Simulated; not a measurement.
# EuFe2As2: which magnetic order is lowest

Does EuFe2As2 prefer parallel or opposed moments?

Program: an electronic-structure code. Level of theory: PBE with U = 6 eV on Eu f; plane-wave spin-polarised DFT, collinear, PAW, self-consistent single point; PAW set soft_1. Results are calculated unless marked as measured.

Most raw output is cut from this account.

In doubt: couplings from runs with rigid moments are approximate, which bears on exchange couplings and what follows from them.

**1. The structure**

It takes space group Fmmm (No. 69, orthorhombic). Conventional cell: a = 5.498 Å, b = 5.555 Å, c = 12.059 Å, α = 90.00°, β = 90.00°, γ = 90.00°. Eu has 8 As at 3.21 to 3.23 Å nearest. Nearest to Fe lie 4 As at 2.38 Å. Nearest to As lie 4 Fe at 2.38 Å and 4 Eu at 3.21 to 3.23 Å. Farther neighbours are not listed.

**2. Run 1 (ferro +++)**

The first start has every moment pointing the same way.

Contents of input.yaml:

```yaml
crystal:
  lattice:
    - [0.0, 2.7773, 6.0295]
    - [2.74915, 0.0, 6.0295]
    - [2.74915, 2.7773, 0.0]
  atoms:
    - { symbol: Eu, position: [0.0, 0.0, 0.0], spin: 7.0 }
    - { symbol: Fe, position: [0.75, 0.75, 0.75], spin: 2.8 }
    - { symbol: Fe, position: [0.25, 0.25, 0.25], spin: 2.8 }
    - { symbol: As, position: [0.3632, 0.3632, 0.6368] }
    - { symbol: As, position: [0.6368, 0.6368, 0.3632] }
magnetization:
  spin_polarized: true
kpoints:
  mp_grid: { grid: [8, 8, 8] }
hamiltonian:
  xc: pbe
  hubbard:
    sites: [{ species: Eu, l: f, u_eff: 6.0 }]
    projectors: ortho-atomic
  pseudopotentials: { kind: paw, paw: { folder: soft_1 } }
scf:
  occupations: { method: fermi_dirac, width: 0.05 }
  lower_state_search: "off"
checkpoint:
  write: ground.run
  compress: false
  write_wavefunctions: false
  write_every: 100000
```

Run with:

```
$ dft run input.yaml --threads 4 --pin off --max-ram 8192MiB --backend cpu --events-out ev --progress --plain --runs-dir out
```

Elapsed: 3.2 min, on 4 threads of Intel Xeon Platinum 8375C at 2.90GHz (Ice Lake), shared host; peak memory 2.8 GiB.

Site moment by atom:

| atom | site moment (μB) |
| --- | --- |
| Eu1 | 6.93 |
| Fe2 | 0.70 |
| Fe3 | 0.70 |
| As4 | -0.05 |
| As5 | -0.05 |

The run ends ferromagnetic, with moments up to 6.93 μB.

**3. Start 2: antiferro q=(0,0,1/2) +−+−−+**

Wavevectors q are in fractions of the reciprocal vectors of the first cell as typed.

Now an order with opposed moments, at the same cutoff and smearing.

This order needs a doubled cell of 10 atoms.

input.yaml, the sections that differ from step 2:

```yaml
crystal:
  lattice:
    - [0.0, 2.7773, 6.0295]
    - [2.74915, 0.0, 6.0295]
    - [5.4983, 5.5546, 0.0]
  atoms:
    - { symbol: Eu, position: [0.0, 0.0, 0.0], spin: 7.0 }
    - { symbol: Eu, position: [0.0, 0.0, 0.5], spin: -7.0 }
    - { symbol: Fe, position: [0.75, 0.75, 0.375], spin: 2.8 }
    - { symbol: Fe, position: [0.75, 0.75, 0.875], spin: -2.8 }
    - { symbol: Fe, position: [0.25, 0.25, 0.125], spin: -2.8 }
    - { symbol: Fe, position: [0.25, 0.25, 0.625], spin: 2.8 }
    - { symbol: As, position: [0.3632, 0.3632, 0.3184] }
    - { symbol: As, position: [0.3632, 0.3632, 0.8184] }
    - { symbol: As, position: [0.6368, 0.6368, 0.1816] }
    - { symbol: As, position: [0.6368, 0.6368, 0.6816] }
kpoints:
  mp_grid: { grid: [8, 8, 4] }
# magnetization, hamiltonian, scf, checkpoint: as in step 2
```

Wall time 76 s (4 threads); peak memory 3.8 GiB; 5 min of CPU time.

Site moment by atom:

| atom | site moment (μB) |
| --- | --- |
| Eu1 | 6.93 |
| Eu2 | -6.93 |
| Fe3 | 1.65 |
| Fe4 | -1.65 |
| Fe5 | -1.65 |
| Fe6 | 1.65 |
| As7 | -0.02 |
| As8 | 0.02 |
| As9 | 0.02 |
| As10 | -0.02 |

The run ends antiferromagnetic, with moments up to 6.93 μB, 16.0 meV an atom below the first run in free energy.

**4. Start 3: antiferro q=(0,1/2,1/2) +−+−+−**

A self-consistent run from these starting moments shows which magnetic state they lead to.

The cell is doubled to 10 atoms to hold this order.

This run holds the same structure in another cell (b 6.627 → 13.253 Å, c 7.816 → 8.620 Å, α 73.0 → 25.7°, β 72.7 → 39.6°).

input.yaml, the sections that differ from step 3:

```yaml
crystal:
  lattice:
    - [0.0, 2.7773, 6.0295]
    - [5.4983, 0.0, 12.059]
    - [5.4983, 2.7773, 6.0295]
  atoms:
    - { symbol: Eu, position: [0.0, 0.0, 0.0], spin: 7.0 }
    - { symbol: Eu, position: [0.0, 0.5, 0.0], spin: -7.0 }
    - { symbol: Fe, position: [0.75, 0.0, 0.75], spin: 2.8 }
    - { symbol: Fe, position: [0.75, 0.5, 0.75], spin: -2.8 }
    - { symbol: Fe, position: [0.25, 0.0, 0.25], spin: 2.8 }
    - { symbol: Fe, position: [0.25, 0.5, 0.25], spin: -2.8 }
    - { symbol: As, position: [0.3632, 0.8632, 0.6368] }
    - { symbol: As, position: [0.3632, 0.3632, 0.6368] }
    - { symbol: As, position: [0.6368, 0.1368, 0.3632] }
    - { symbol: As, position: [0.6368, 0.6368, 0.3632] }
kpoints:
  mp_grid: { grid: [8, 4, 8] }
# magnetization, hamiltonian, scf, checkpoint: as in step 3
```

The job ended after 38 s (4 threads; peak memory 2.7 GiB; 2.4 min of CPU time).

Site moment by atom:

| atom | site moment (μB) |
| --- | --- |
| Eu1 | 6.91 |
| Eu2 | -6.91 |
| Fe3 | 1.92 |
| Fe4 | -1.92 |
| Fe5 | 1.92 |
| Fe6 | -1.92 |
| As7 | 0.00 |
| As8 | 0.00 |
| As9 | 0.00 |
| As10 | 0.00 |

The run ends antiferromagnetic, with moments up to 6.91 μB, 48.6 meV an atom below the first run in free energy.

**5. Order 4, typed as antiferro q=(1/2,1/2,0) +−+−+−**

This order needs a doubled cell of 10 atoms.

This run holds the same structure in another cell (a 6.638 → 13.277 Å, b 13.253 → 12.676 Å, c 8.620 → 3.908 Å, α 25.7 → 72.0°, β 39.6 → 72.7°, γ 34.3 → 17.1°).

input.yaml, the sections that differ from step 4:

```yaml
crystal:
  lattice:
    - [0.0, 5.5546, 12.059]
    - [2.74915, 2.7773, 12.059]
    - [2.74915, 2.7773, 0.0]
  atoms:
    - { symbol: Eu, position: [0.0, 0.0, 0.0], spin: 7.0 }
    - { symbol: Eu, position: [0.5, 0.0, 0.0], spin: -7.0 }
    - { symbol: Fe, position: [0.0, 0.75, 0.75], spin: 2.8 }
    - { symbol: Fe, position: [0.5, 0.75, 0.75], spin: -2.8 }
    - { symbol: Fe, position: [0.0, 0.25, 0.25], spin: 2.8 }
    - { symbol: Fe, position: [0.5, 0.25, 0.25], spin: -2.8 }
    - { symbol: As, position: [0.0, 0.3632, 0.6368] }
    - { symbol: As, position: [0.5, 0.3632, 0.6368] }
    - { symbol: As, position: [0.0, 0.6368, 0.3632] }
    - { symbol: As, position: [0.5, 0.6368, 0.3632] }
kpoints:
  mp_grid: { grid: [4, 8, 8] }
# magnetization, hamiltonian, scf, checkpoint: as in step 4
```

The job ended after 49 s (4 threads; peak memory 2.9 GiB).

The run ends antiferromagnetic, with moments up to 6.93 μB, 8.84 meV an atom below the first run in free energy.

**6. Order 5, typed as antiferro q=(1/2,1/2,0) +−+−−+**

This order needs a doubled cell of 10 atoms.

input.yaml, as its differences from that of step 5:

```diff
@@ -10,4 +10,4 @@
     - { symbol: Fe, position: [0.5, 0.75, 0.75], spin: -2.8 }
-    - { symbol: Fe, position: [0.0, 0.25, 0.25], spin: 2.8 }
-    - { symbol: Fe, position: [0.5, 0.25, 0.25], spin: -2.8 }
+    - { symbol: Fe, position: [0.0, 0.25, 0.25], spin: -2.8 }
+    - { symbol: Fe, position: [0.5, 0.25, 0.25], spin: 2.8 }
     - { symbol: As, position: [0.0, 0.3632, 0.6368] }
```

Run time: 6 min. Hardware: 4 threads; peak memory 3.8 GiB; 23 min of CPU time.

The run ends antiferromagnetic, with moments up to 6.92 μB, 1.72 meV an atom above the first run in free energy.

**7. Run 6 (antiferro q=(0,0,1/2) +−−++−)**

This order needs a doubled cell of 10 atoms.

input.yaml, the sections that differ from step 6:

```yaml
crystal:
  lattice:
    - [0.0, 2.7773, 6.0295]
    - [2.74915, 0.0, 6.0295]
    - [5.4983, 5.5546, 0.0]
  atoms:
    - { symbol: Eu, position: [0.0, 0.0, 0.0], spin: 7.0 }
    - { symbol: Eu, position: [0.0, 0.0, 0.5], spin: -7.0 }
    - { symbol: Fe, position: [0.75, 0.75, 0.375], spin: -2.8 }
    - { symbol: Fe, position: [0.75, 0.75, 0.875], spin: 2.8 }
    - { symbol: Fe, position: [0.25, 0.25, 0.125], spin: 2.8 }
    - { symbol: Fe, position: [0.25, 0.25, 0.625], spin: -2.8 }
    - { symbol: As, position: [0.3632, 0.3632, 0.3184] }
    - { symbol: As, position: [0.3632, 0.3632, 0.8184] }
    - { symbol: As, position: [0.6368, 0.6368, 0.1816] }
    - { symbol: As, position: [0.6368, 0.6368, 0.6816] }
kpoints:
  mp_grid: { grid: [8, 8, 4] }
# magnetization, hamiltonian, scf, checkpoint: as in step 6
```

The job ended after 74 s (4 threads; peak memory 3.8 GiB).

The run ends antiferromagnetic, with moments up to 6.90 μB, 9.36 meV an atom below the first run in free energy.

**8. Energies of the orders**

Lowest of the starts tried; no proof of the ground state. Ranking, by row:

| typed order | final state | order kept | energy over the lowest (meV an atom) | energy (meV a magnetic atom) | largest moment (μB) | net moment (μB a cell) | atoms |
| --- | --- | --- | --- | --- | --- | --- | --- |
| antiferro q=(0,1/2,1/2) +-+-+- | antiferromagnetic | yes | 0 | 0 | 6.908 | 0 | 10 |
| antiferro q=(0,0,1/2) +-+--+ | antiferromagnetic | yes | 32.61 | 54.36 | 6.927 | 0 | 10 |
| antiferro q=(0,0,1/2) +--++- | antiferromagnetic | yes | 39.25 | 65.42 | 6.904 | 0 | 10 |
| antiferro q=(1/2,1/2,0) +-+-+- | antiferromagnetic | yes | 39.77 | 66.28 | 6.933 | 0 | 10 |
| ferro +++ | ferromagnetic | yes | 48.61 | 81.02 | 6.932 | 8.451 | 5 |
| antiferro q=(1/2,1/2,0) +-+--+ | antiferromagnetic | yes | 50.34 | 83.89 | 6.924 | 0 | 10 |

**9. Against a Heisenberg model**

Couplings from a run on the lowest state (rigid moments), for some of the shells:

| pair | distance (Å) | mean J (meV) | range within the shell (meV) |
| --- | --- | --- | --- |
| Fe–Fe | 2.75 | 4.66 | 0.29 |
| Fe–Fe | 2.78 | -24.1 | 0 |
| Eu–Fe | 3.59 | -1.01 | 0.66 |
| Eu–Eu | 3.91 | 0.417 | 0 |
| Fe–Fe | 3.91 | -10.9 | 0 |
| Eu–Fe | 5.29 | 0.526 | 0.070 |
| Eu–Fe | 5.32 | 0.488 | 0.094 |
| Eu–Eu | 5.50 | 0.128 | 0 |
| Fe–Fe | 5.55 | -3.73 | 0 |

With E = −Σ J e·e over ordered pairs, summed pair by pair out to 7.69 Å, the orders cost (meV a magnetic atom):

| typed order | self-consistent | from the couplings |
| --- | --- | --- |
| antiferro q=(0,1/2,1/2) +-+-+- | 0.0 | 0.0 |
| antiferro q=(0,0,1/2) +-+--+ | 54.4 | 67.9 |
| antiferro q=(0,0,1/2) +--++- | 65.4 | 75.4 |
| antiferro q=(1/2,1/2,0) +-+-+- | 66.3 | 91.4 |
| ferro +++ | 81.0 | 134.5 |
| antiferro q=(1/2,1/2,0) +-+--+ | 83.9 | 124.6 |

**10. What came out**

- lowest state found: antiferromagnetic (typed antiferro q=(0,1/2,1/2) +−+−+−)
- largest site moment in that state: 6.91 μB
- net moment a cell in that state: 0 μB
- next state: antiferromagnetic, 54.4 meV a magnetic atom higher

What this shows: Of the runs that finished, the antiferromagnetic state from the start «antiferro q=(0,1/2,1/2) +−+−+−» lies lowest, with moments up to 6.91 μB, 54 meV a magnetic atom below the next, another antiferromagnetic state. The couplings rank the orders otherwise than the self-consistent runs; why was not tested.

Caveats: Only free energies at a smearing of 0.05 eV are compared; with states at the Fermi level the differences shift at zero width. Only the starts of this study were tried; further patterns, canted and longer-period orders are not in the ranking. The cell is a database entry; whether it is the phase that this substance takes at low temperature was not checked, so the results belong to this structure alone. The program's own search for lower states was off in the run that this rests on. The 4f shell is half filled, so it carries no orbital moment to first order.

[Logs and program files are shortened in this print: banners, set-up blocks, solver, clock and traceback lines can be left out without a mark of their own.]

[Logs are printed without paths, hosts, clocks, repeated set-up lines and the standing remarks that a program may print on its own settings, such as how far it seeks lower states.]

[Hosts, paths, dates, database ids (printed as entryN), source tags and the programs' standing remarks are cut or masked in the printed files.]

[Where a cell is said to come from a database of computed structures, the database is the Materials Project.]
